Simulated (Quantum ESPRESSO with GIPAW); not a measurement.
# Ge3N4: telling polymorphs apart by 15N NMR

All values are calculated: GIPAW with PBEsol, plane-wave PAW files from pslibrary 1.0.0 recipes, without spin-orbit coupling and without the macroscopic shape term, which differs by a few ppm between crystals (Quantum ESPRESSO with GIPAW, a patched development version). 

Some cells are computed entries of the Materials Project and may be hypothetical forms.

3 structures of Ge3N4 from crystal databases, some of which may be hypothetical or stable only far from ambient conditions:

| form | space group | atoms in the primitive cell | its edges (Å) | geometry | N sites |
| --- | --- | --- | --- | --- | --- |
| A | I-43d | 14 | 5.95, 5.95, 5.95 | atoms relaxed | bound to Ge3 (8 atoms) |
| B | P6_3/m | 14 | 8.05, 8.05, 3.08 | atoms relaxed | bound to Ge3 (6 atoms); bound to Ge3 (2 atoms) |
| C | Fd-3m | 14 | 5.88, 5.88, 5.88 | atoms relaxed | bound to Ge4 (8 atoms) |

One of them gives these 15N lines:

| σ_iso (ppm) | relative area | span (ppm) |
| --- | --- | --- |
| 111.7 | 3 | 23.8 |
| 81.1 | 1 | 18.0 |

Simulated spectrum: 15N MAS at 60 kHz, 18.8 T (81.2 MHz), lines broadened by 1 ppm; the axis counts ppm from the isotropic position of the most shielded site, as −Δσ; rigid lattice, with dipolar and J couplings left out. Lines over 1.5 % of the strongest (ppm: area): 30.6: 0.33, 0.0: 1.00.

**Question.** Which form is it?

Form B (P6_3/m). The calculated lines of all forms:

| form | σ_iso (ppm) | relative area | span (ppm) |
| --- | --- | --- | --- |
| A | 73.4 | 1 | 36.3 |
| B | 111.7 | 3 | 23.8 |
| B | 81.1 | 1 | 18.0 |
| C | -0.7 | 1 | 6.8 |

What tells it apart: from A, the number of sites (2 against 1); from C, the number of sites (2 against 1).

Measured cost of this study's runs, whether or not they are used above (PBEsol, Ge3N4, 14 atoms, cutoff 55 Ry), on shared hosts:

| program | run | k-mesh | hardware | wall time |
| --- | --- | --- | --- | --- |
| Quantum ESPRESSO's pw.x | SCF | 6×6×6 | 8 MPI ranks of Arm Neoverse V2 | 44 s |
| Quantum ESPRESSO's gipaw.x | NMR shieldings | 6×6×6 | 8 MPI ranks of Arm Neoverse V2 | 15 min |
| Quantum ESPRESSO's pw.x | SCF | 4×4×9 | 8 MPI ranks of Arm Neoverse V1 | 94 s |
| Quantum ESPRESSO's gipaw.x | NMR shieldings | 4×4×9 | 8 MPI ranks of Arm Neoverse V1 | 40 min |
| Quantum ESPRESSO's pw.x | SCF | 6×6×6 | 4 MPI ranks of Arm Neoverse V2 | 70 s |
| Quantum ESPRESSO's gipaw.x | NMR shieldings | 6×6×6 | 4 MPI ranks of Arm Neoverse V2 | 26 min |

Each time is that of one step. Some steps read the files of earlier runs, which need not all be listed here.

[Hosts, paths, dates, database ids (printed as entryN), source tags and the programs' standing remarks are cut or masked in the printed files.]

[This study's Quantum ESPRESSO runs used a patched development version (8.0dev).]
